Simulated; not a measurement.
# V_Mg-V_H in MgH2 (P4_2/mnm): charge-transition levels and formation energies

Charge states of V_Mg-V_H in MgH2 (P4_2/mnm), set against the band edges. Model: a cell of 72 host atoms with 1 Mg and 1 H taken out.

Program: an electronic-structure code. Level of theory: place-levels on PBEsol runs: charge-transition levels and formation energies with image-charge correction and potential alignment at the atomic sites. Results are calculated unless marked as measured.

## 1. The structure

The cell holds 70 atoms: 23 Mg and 47 H. Cell: a = 8.954 Å, b = 8.954 Å, c = 9.023 Å, α = 90.0°, β = 90.0°, γ = 90.0°. It derives from MgH2 (space group P4_2/mnm). Nearest the centre at fractional (0.576, 0.576, 0.667): H28 at 2.17 Å, H48 at 2.17 Å, H54 at 2.17 Å, H34 at 2.17 Å, Mg61 at 2.67 Å, Mg67 at 2.67 Å, H15 at 2.89 Å, H65 at 3.16 Å.

As a file:

```xyz
70
Lattice="8.9544 0.0000 0.0000 0.0000 8.9544 0.0000 0.0000 0.0000 9.0232" Properties=species:S:1:pos:R:3 pbc="T T T"
Mg    2.2386    2.2386    1.5039
Mg    0.0000    0.0000    0.0000
H     3.1141    3.1141    0.0000
H     3.6017    0.8755    1.5039
H     1.3631    1.3631    0.0000
H     0.8755    3.6017    1.5039
Mg    2.2386    2.2386    4.5116
Mg    0.0000    0.0000    3.0077
H     3.1141    3.1141    3.0077
H     3.6017    0.8755    4.5116
H     1.3631    1.3631    3.0077
H     0.8755    3.6017    4.5116
Mg    2.2386    2.2386    7.5194
Mg    0.0000    0.0000    6.0155
H     3.1141    3.1141    6.0155
H     3.6017    0.8755    7.5194
H     1.3631    1.3631    6.0155
H     0.8755    3.6017    7.5194
Mg    2.2386    6.7158    1.5039
Mg    0.0000    4.4772    0.0000
H     3.1141    7.5913    0.0000
H     3.6017    5.3527    1.5039
H     1.3631    5.8403    0.0000
H     0.8755    8.0789    1.5039
Mg    2.2386    6.7158    4.5116
Mg    0.0000    4.4772    3.0077
H     3.1141    7.5913    3.0077
H     3.6017    5.3527    4.5116
H     1.3631    5.8403    3.0077
H     0.8755    8.0789    4.5116
Mg    2.2386    6.7158    7.5194
Mg    0.0000    4.4772    6.0155
H     3.1141    7.5913    6.0155
H     3.6017    5.3527    7.5194
H     1.3631    5.8403    6.0155
H     0.8755    8.0789    7.5194
Mg    6.7158    2.2386    1.5039
Mg    4.4772    0.0000    0.0000
H     7.5913    3.1141    0.0000
H     8.0789    0.8755    1.5039
H     5.8403    1.3631    0.0000
H     5.3527    3.6017    1.5039
Mg    6.7158    2.2386    4.5116
Mg    4.4772    0.0000    3.0077
H     7.5913    3.1141    3.0077
H     8.0789    0.8755    4.5116
H     5.8403    1.3631    3.0077
H     5.3527    3.6017    4.5116
Mg    6.7158    2.2386    7.5194
Mg    4.4772    0.0000    6.0155
H     7.5913    3.1141    6.0155
H     8.0789    0.8755    7.5194
H     5.8403    1.3631    6.0155
H     5.3527    3.6017    7.5194
Mg    6.7158    6.7158    1.5039
Mg    4.4772    4.4772    0.0000
H     7.5913    7.5913    0.0000
H     8.0789    5.3527    1.5039
H     5.8403    5.8403    0.0000
H     5.3527    8.0789    1.5039
Mg    6.7158    6.7158    4.5116
Mg    4.4772    4.4772    3.0077
H     7.5913    7.5913    3.0077
H     8.0789    5.3527    4.5116
H     5.8403    5.8403    3.0077
H     5.3527    8.0789    4.5116
Mg    6.7158    6.7158    7.5194
H     7.5913    7.5913    6.0155
H     8.0789    5.3527    7.5194
H     5.3527    8.0789    7.5194
```

Known beforehand: the electronic dielectric constant, (4.16, 4.16, 4.21), and the static one, (11.89, 11.89, 8.50), from a response run on this crystal (DFPT, PBEsol) at that run's own cell.

The cell's shortest repeat is 9.0 Å.

## 2. Charge states

A transition level is the Fermi level at which two charge states cost the same, so each charge needs its own total energy, at its own relaxed structure.

Random displacements of about 0.05 Å break the site symmetry at the start, so that the relaxation can reach a distorted minimum if there is one. Forces are taken at one point at (¼, ¼, ¼). The cell holds 2 electrons more than the neutral one, with a uniform background that keeps it neutral on the whole. The electron count is odd, so at least one spin is unpaired; this run locks the moment at 1 μB.

The sampling was tested on the host first: at the k-points planned (1x1x1 shifted 0.25 0.25 0.25) its energy lies 0.000 eV an atom from the dense-mesh value, under the bound of 0.02 eV set for this test; that bounds the host's error, not the defect's.

One of the inputs; charge, spin and start change from state to state.

qm2_M1.relax/input.yaml

```yaml
crystal:
  lattice:
    - [4.47718515, 0.0, 0.0]
    - [0.0, 4.47718515, 0.0]
    - [0.0, 0.0, 3.0077407]
  atoms:
    - { symbol: Mg, position: [0.5, 0.5, 0.5] }
    - { symbol: Mg, position: [0.0, 0.0, 0.0] }
    - { symbol: H, position: [0.69554375, 0.69554375, 0.0] }
    - { symbol: H, position: [0.80445625, 0.19554375, 0.5] }
    - { symbol: H, position: [0.30445625, 0.30445625, 0.0] }
    - { symbol: H, position: [0.19554375, 0.80445625, 0.5] }
  supercell: [2, 2, 3]
  defects: [{ vacancy: 67 }, { vacancy: 70 }]
total_charge: -2
basis:
  ecutwfc: 420
  xc_grid: 2
hamiltonian:
  xc: pbesol
kpoints:
  mp_grid: { grid: [1, 1, 1], shift: [0.25, 0.25, 0.25] }
magnetization:
  spin_polarized: true
  initial_magnetization: 1
  spin_locking: { lock_magnetization: hard }
scf:
  occupations: { method: fixed }
  max_iter: 60
output:
  forces: true
  charged_corrections:
    epsilon: [4.16, 4.16, 4.21]
    static_epsilon: [11.89, 11.89, 8.5]
    defect_position: [0.576114, 0.576114, 0.666667]
relax:
  f_tol: 0.02
  max_steps: 80
  random_displacement: { amplitude: 0.05, seed: 6935 }
checkpoint:
  write: "../qm2_M1.relax.run"
  compress: false
  write_wavefunctions: true
  write_every: 100000
```

Launch:

```bash
$ dft run input.yaml --threads 4 --pin off --max-ram 7536MiB --backend cpu --events-out ev --progress --plain --runs-dir out
```

Defect states can disperse in a cell of this size, so the energy is taken again at a 2×2×2 shifted mesh, on the relaxed structure.

The run of this state that the levels use, under PBEsol:

qm2_M1.point/input.yaml

```yaml
crystal:
  checkpoint: "../qm2_M1.relax.run"
  host: checkpoint
total_charge: -2
basis:
  ecutwfc: 420
  xc_grid: 2
hamiltonian:
  xc: pbesol
kpoints:
  mp_grid: { grid: [2, 2, 2], shift: [0.5, 0.5, 0.5] }
magnetization:
  spin_polarized: true
  initial_magnetization: 1
  spin_locking: { lock_magnetization: hard }
scf:
  occupations: { method: fermi_dirac, width: 0.01 }
  max_iter: 60
output:
  forces: true
  eigenvalues: true
  charged_corrections:
    epsilon: [4.16, 4.16, 4.21]
    static_epsilon: [11.89, 11.89, 8.5]
    defect_position: [0.576114, 0.576114, 0.666667]
  eigenstates: { localisation: true }
  populations: true
  efg: {}
  band_densities: [{ bands: [v1, v1] }, { bands: [c1, c1] }]
  write_density: true
  write_potential: true
  volumetric_format: npy
  elf: true
checkpoint:
  read: "../qm2_M1.relax.run"
  write: "../qm2_M1.point.run"
  compress: false
  write_wavefunctions: false
  write_every: 100000
```

Relaxations under PBEsol at one point at (¼, ¼, ¼); times on 4 threads of Arm Neoverse V1, shared host:

| charge | moment (μB) | occupations | outcome | steps | largest displacement against the far atoms (Å) | time |
| --- | --- | --- | --- | --- | --- | --- |
| −2 | 1 | fixed | converged | 4 | 0.17 | 43 s |
| −1 | 0 | fixed | converged | 4 | 0.19 | 21 s |
| −1 | 2 | fixed | not converged | - | - | 51 s |
| −1 | 2 | fermi-dirac | converged | 17 | 1.23 | 3.2 min |
| 0 | 1 | fixed | not converged | - | - | 50 s |
| 0 | 1 | fermi-dirac | converged | 19 | 1.04 | 3.7 min |
| +1 | 0 | fixed | not converged | - | - | 19 s |
| +1 | 0 | fermi-dirac | converged | 54 | 2.53 | 4 min |
| +1 | 2 | fixed | converged | 36 | 2.39 | 6 min |

Single points under PBEsol at a 2×2×2 shifted mesh; times on 4 threads of Arm Neoverse V1, shared host:

| charge | moment (μB) | occupations | outcome | time |
| --- | --- | --- | --- | --- |
| −2 | 1 | fermi-dirac | converged | 1.8 min |
| −1 | 0 | fermi-dirac | converged | 41 s |
| −1 | 2 | fermi-dirac | converged | 98 s |
| 0 | 1 | fermi-dirac | converged | 94 s |
| +1 | 0 | fermi-dirac | converged | 38 s |
| +1 | 2 | fermi-dirac | converged | 89 s |

Distances (Å) from the ideal centre to the nearest atoms after relaxation with PBEsol:

```csv
charge,moment (μB),1.,2.,3.,4.,5.,6.
−2,1,H 2.29,H 2.29,H 2.30,H 2.30,Mg 2.56,Mg 2.56
−1,0,H 2.25,H 2.25,H 2.25,H 2.26,Mg 2.84,Mg 2.86
−1,2,H 2.25,H 2.27,H 2.27,H 2.28,H 2.48,Mg 2.58
0,1,H 2.20,H 2.21,H 2.24,H 2.24,H 2.42,Mg 2.85
+1,0,H 1.67,H 1.94,H 2.18,H 2.23,H 2.24,Mg 2.82
+1,2,H 1.71,H 2.13,H 2.16,H 2.23,H 2.36,Mg 2.82
```

## 3. Placing the levels, PBEsol

A charged cell interacts with its images and the background, and its potential has another zero than the host's. place-levels removes the first by a point-charge model, screened by the static dielectric constant since the ions have relaxed around the charge, and the second by comparing potentials at atoms far from the defect.

The host is a run of the defect-free crystal in the same cutoffs, grids and k-points, so that basis and sampling errors cancel in part in the differences. Its band edges come from a run of the primitive cell that searches the zone for them. The host is run in a cell of 18 atoms on a matching mesh. Chemical potentials are energies per atom of Mg (hcp) and H (H2 molecule), run with the same functional and cutoff.

levels.point.yaml

```yaml
host:
  run: host.point.run
  levels_from: { run: edges.point.run }
states: [qm2_M1.point.run, qm1.point.run, qm1_M2.point.run, q0_M1.point.run, qp1.point.run, qp1_M2.point.run]
geometry_from:
  qm2_M1.point.run: qm2_M1.relax.run
  qm1.point.run: qm1.relax.run
  qm1_M2.point.run: qm1_M2.relax_smeared.run
  q0_M1.point.run: q0_M1.relax_smeared.run
  qp1.point.run: qp1.relax_smeared.run
  qp1_M2.point.run: qp1_M2.relax.run
  host.point.run: host.relax.run
chemical_potentials:
  Mg:
    energy: -1912.053531
    dataset: "<sha256 of the dataset>"
  H:
    energy: -15.609288
    dataset: "<sha256 of the dataset>"
epsilon: [4.16, 4.16, 4.21]
static_epsilon: [11.89, 11.89, 8.5]
vertical:
  - { from: qm2_M1.point.run, to: qm2_M1.point_neutral.run }
  - { from: qm1.point.run, to: qm1.point_neutral.run }
  - { from: qm1_M2.point.run, to: qm1_M2.point_neutral.run }
  - { from: qp1.point.run, to: qp1.point_neutral.run }
  - { from: qp1_M2.point.run, to: qp1_M2.point_neutral.run }
```

Launch:

```bash
$ dft place-levels levels.point.yaml -- --threads 4 --pin off --max-ram 7536MiB
```

Numbers of over 12 decimals in the logs are rounded to 6 here.

Log:

```text
[... repeated set-up lines and file paths are left out, and long positions are rounded to six places ...]
(+1/0) 2.847 eV above the valence edge, 0.627 eV under the conduction edge; not on the lower envelope
(0/-1) 1.295 eV above the valence edge, 2.179 eV under the conduction edge; not on the lower envelope
(-1/-2) 3.624 eV above the valence edge, in the conduction band
(+1/-1) 2.071 eV above the valence edge, 1.403 eV under the conduction edge: charges between them are lowest nowhere
formation energy of charge +1: +1.098 eV with the Fermi level at the valence edge
formation energy of charge 0: +3.944 eV with the Fermi level at the valence edge
formation energy of charge -1: +5.239 eV with the Fermi level at the valence edge
formation energy of charge -2: +8.864 eV with the Fermi level at the valence edge
vertical -2 to 0: no energy, since no alignment is typed
  the change from vertical[0].from (qm2_M1.point.run) to vertical[0].to (qm2_M1.point_neutral.run): by its potential at epsilon [4.16, 4.16, 4.21] it stands at 0.657 0.656 0.666, with an rms radius of about 3.5 Å (2.1 2.1 1.8 Å across the planes of the cell's [...]
vertical -1 to 0: no energy, since no alignment is typed
  the change from vertical[1].from (qm1.point.run) to vertical[1].to (qm1.point_neutral.run): by its potential at epsilon [4.16, 4.16, 4.21] it stands at 0.443 0.441 0.667, with an rms radius of about 4.2 Å (2.4 2.4 2.5 Å across the planes of the cell's [...]
vertical -1 to 0: no energy, since no alignment is typed
  the change from vertical[2].from (qm1_M2.point.run) to vertical[2].to (qm1_M2.point_neutral.run): by its potential at epsilon [4.16, 4.16, 4.21] it stands at 0.649 0.661 0.642, with an rms radius of about 2.9 Å (2.1 1.6 1.2 Å across the planes of the cell's [...]
[...]
of states[2] (qm1_M2.point.run): it parts from the run at its places by a charge that spreads by about 2.1 Å along one vector (1.6 Å or more is wide), by its potential at epsilon [4.16, 4.16, 4.21], taken for that of held ions (one typed too small widens [...]
  of vertical[0].from (qm2_M1.point.run): it parts from the run at its places by a charge that spreads by about 2.1 Å along one vector (1.6 Å or more is wide), by its potential at epsilon [4.16, 4.16, 4.21], taken for that of held ions (one typed too small [...]
  vertical[0].to (qm2_M1.point_neutral.run): levels filled in part (TS 0.002 eV): its energy is of no whole electron's
  of vertical[1].from (qm1.point.run): its displacements don't fall off away from the defect: farther atoms stand 0.043 Å off the host's places. [...]
  vertical[1].to (qm1.point_neutral.run): levels filled in part (TS 0.007 eV): its energy is of no whole electron's
  of vertical[1].to (qm1.point_neutral.run): its displacements don't fall off away from the defect: farther atoms stand 0.043 Å off the host's places. [...]
  of vertical[2].from (qm1_M2.point.run): its displacements don't fall off away from the defect: farther atoms stand 0.03 Å off the host's places. [...]
  of vertical[2].to (qm1_M2.point_neutral.run): its displacements don't fall off away from the defect: farther atoms stand 0.03 Å off the host's places. [...]
  of vertical[3].from (qp1.point.run): its displacements don't fall off away from the defect: farther atoms stand 0.084 Å off the host's places. [...]
  of vertical[3].to (qp1.point_neutral.run): its displacements don't fall off away from the defect: farther atoms stand 0.084 Å off the host's places. [...]
  of vertical[4].from (qp1_M2.point.run): its displacements don't fall off away from the defect: farther atoms stand 0.067 Å off the host's places. [...]
  of vertical[4].to (qp1_M2.point_neutral.run): its displacements don't fall off away from the defect: farther atoms stand 0.067 Å off the host's places. [...]
```

Elapsed: 0.69 s, on 4 threads of Arm Neoverse V1, shared host.

Levels between the charges placed, in eV above the valence top:

```
        gap (eV)  (+1/0)  (0/−1)  (−1/−2)
PBEsol      3.47    2.85    1.29     3.62
```

Corrections by state:

| charge | moment (μB) | image terms and alignment (eV) | band filling (eV) | ε used | over the lowest of its charge, as the program ranks them, band filling apart (eV) |
| --- | --- | --- | --- | --- | --- |
| +1 | 0.0 | -0.177 | - | principal values (8.50, 11.89, 11.89) | 0.000 |
| 0 | 1.0 | 0.000 | - | - | 0.000 |
| −1 | 0.0 | 0.508 | - | principal values (8.50, 11.89, 11.89) | 0.000 |
| −2 | 1.0 | 1.352 | - | principal values (8.50, 11.89, 11.89) | 0.000 |
| +1 | 2.0 | -0.131 | - | principal values (8.50, 11.89, 11.89) | 1.971 |
| −1 | 2.0 | 0.503 | - | principal values (8.50, 11.89, 11.89) | 2.069 |

The charged structures listed were also run neutral, and place-levels reads from each pair, by the potential or the spins, how wide the charge is by which they differ; that can be the carrier of either run.

```
charge  rms radius (Å)  spread where it is widest against the cell (Å)  wide from (Å)  reading
    +1             3.6                                            2.50           1.55     wide
    −1             4.2                                            2.48           1.56     wide
    −2             3.5                                            2.10           1.55     wide
```

The neutral runs of these pairs need not share the spin of the lowest neutral state, and very wide values only mean spread over the cell.

From the program's caveats on the states, each cut to its opening words:

- charge +1, −1: it parts from the run at its places by a charge that spreads by about 2.5 Å along one vector (1.6 Å or more is wide), by its potential at epsilon [4.16, 4.16, [...]
- charge +1: its alignment with the host at atomic sites is doubtful: a part of the defect, H at [0.3478, 0.3478, 0.6667], stands 2.89 Å off the defect's place or the [...]
- charge +1: its alignment with the host at atomic sites is doubtful: the mean over the far sites moves by +0.0538 eV from their farther parts to their nearer, more than [...]
- charge +1: its displacements don't fall off away from the defect: farther atoms stand 0.084 Å off the host's places
- charge 0 (1 μB): its displacements don't fall off away from the defect: farther atoms stand 0.049 Å off the host's places
- charge −1: its displacements don't fall off away from the defect: farther atoms stand 0.043 Å off the host's places
- charge −2 (1 μB), −1 (2 μB): it parts from the run at its places by a charge that spreads by about 2.1 Å along one vector (1.6 Å or more is wide), by its potential at epsilon [4.16, 4.16, [...]
- charge +1 (2 μB): it parts from the run at its places by a charge that spreads by about 1.9 Å along one vector (1.6 Å or more is wide), by the spins about the atoms, where the [...]
- charge +1 (2 μB): its displacements don't fall off away from the defect: farther atoms stand 0.067 Å off the host's places
- charge −1 (2 μB): the far atoms show a dipole or second moment of the defect's charge, for which the correction takes or leaves out 0.055 eV: further moments aren't read, and [...]
- charge −1 (2 μB): its displacements don't fall off away from the defect: farther atoms stand 0.03 Å off the host's places

Chemical potentials of the elements' reference phases, run alike. Formation energy by charge state (elemental references; gap 3.47 eV):

```
charge  at valence top (eV)  at conduction bottom (eV)  correction included (eV)
    +1                 1.10                       4.57                     -0.18
     0                 3.94                       3.94                      0.00
    −1                 5.24                       1.77                      0.51
    −2                 8.86                       1.92                      1.35
```

```
Fermi level (eV)  lowest formation energy (eV)
            0.00                          1.10
            0.32                          1.41
            0.63                          1.73
            0.95                          2.04
            1.26                          2.36
            1.58                          2.68
            1.90                          2.99
            2.21                          3.03
            2.53                          2.71
            2.84                          2.40
            3.16                          2.08
            3.47                          1.77
```

## 4. Outcome

* gap of the host: 3.47 eV (PBEsol)
* level (plus 1/0): 2.85 eV above the valence top, not a change between lowest states
* level (0/minus 1): 1.29 eV above the valence top, not a change between lowest states
* level (minus 1/minus 2): 3.62 eV above the valence top, past the conduction bottom
* level (plus 1/minus 1): 2.07 eV above the valence top
* lowest of the charges placed, just above the valence top (0.02 eV): +1
* lowest of the charges placed, just below the conduction bottom (0.02 eV): −1
* lowest formation energy at mid-gap of the charges run, elemental references: 2.83 eV

In words: Of the charges placed (−2, −1, 0 and +1), the lowest changes at 2.07 eV (+1/−1) above the valence top, in a gap of 3.47 eV. (+1/−1) passes over charge 0, which lies 0.78 eV above the two there; a lower structure or spin state of it, if missed, would change that. Charges above +1 were not placed, so these runs say nothing of levels that involve them. States placed: +1 at 0 μB and 2 μB; 0 at 1 μB; −1 at 0 μB and 2 μB; −2 at 1 μB. Other spin states or structures, where not listed, weren't placed. The program doubts the alignment of potentials for at least one state, a sign that the cell is small. What this leaves open: the images are only 9.0 Å apart; PBEsol makes the gap too small and tends to spread out bound carriers.

[Logs are printed without paths, hosts, clocks, repeated set-up lines and the standing remarks that a program may print on its own settings, such as how far it seeks lower states.]

[Hosts, paths, dates, database ids (printed as entryN), source tags and the programs' standing remarks are cut or masked in the printed files.]

[Where a table of states has a column of steps, it counts the stored structures, which are thinned; the runs took as many ionic steps or more.]

[A defect's name tells the site on which it was built; relaxed atoms can leave that site.]

[For some hosts the program warned that the k-mesh of the response run may be too coarse for force constants and the static dielectric constant; such warnings are not shown here.]
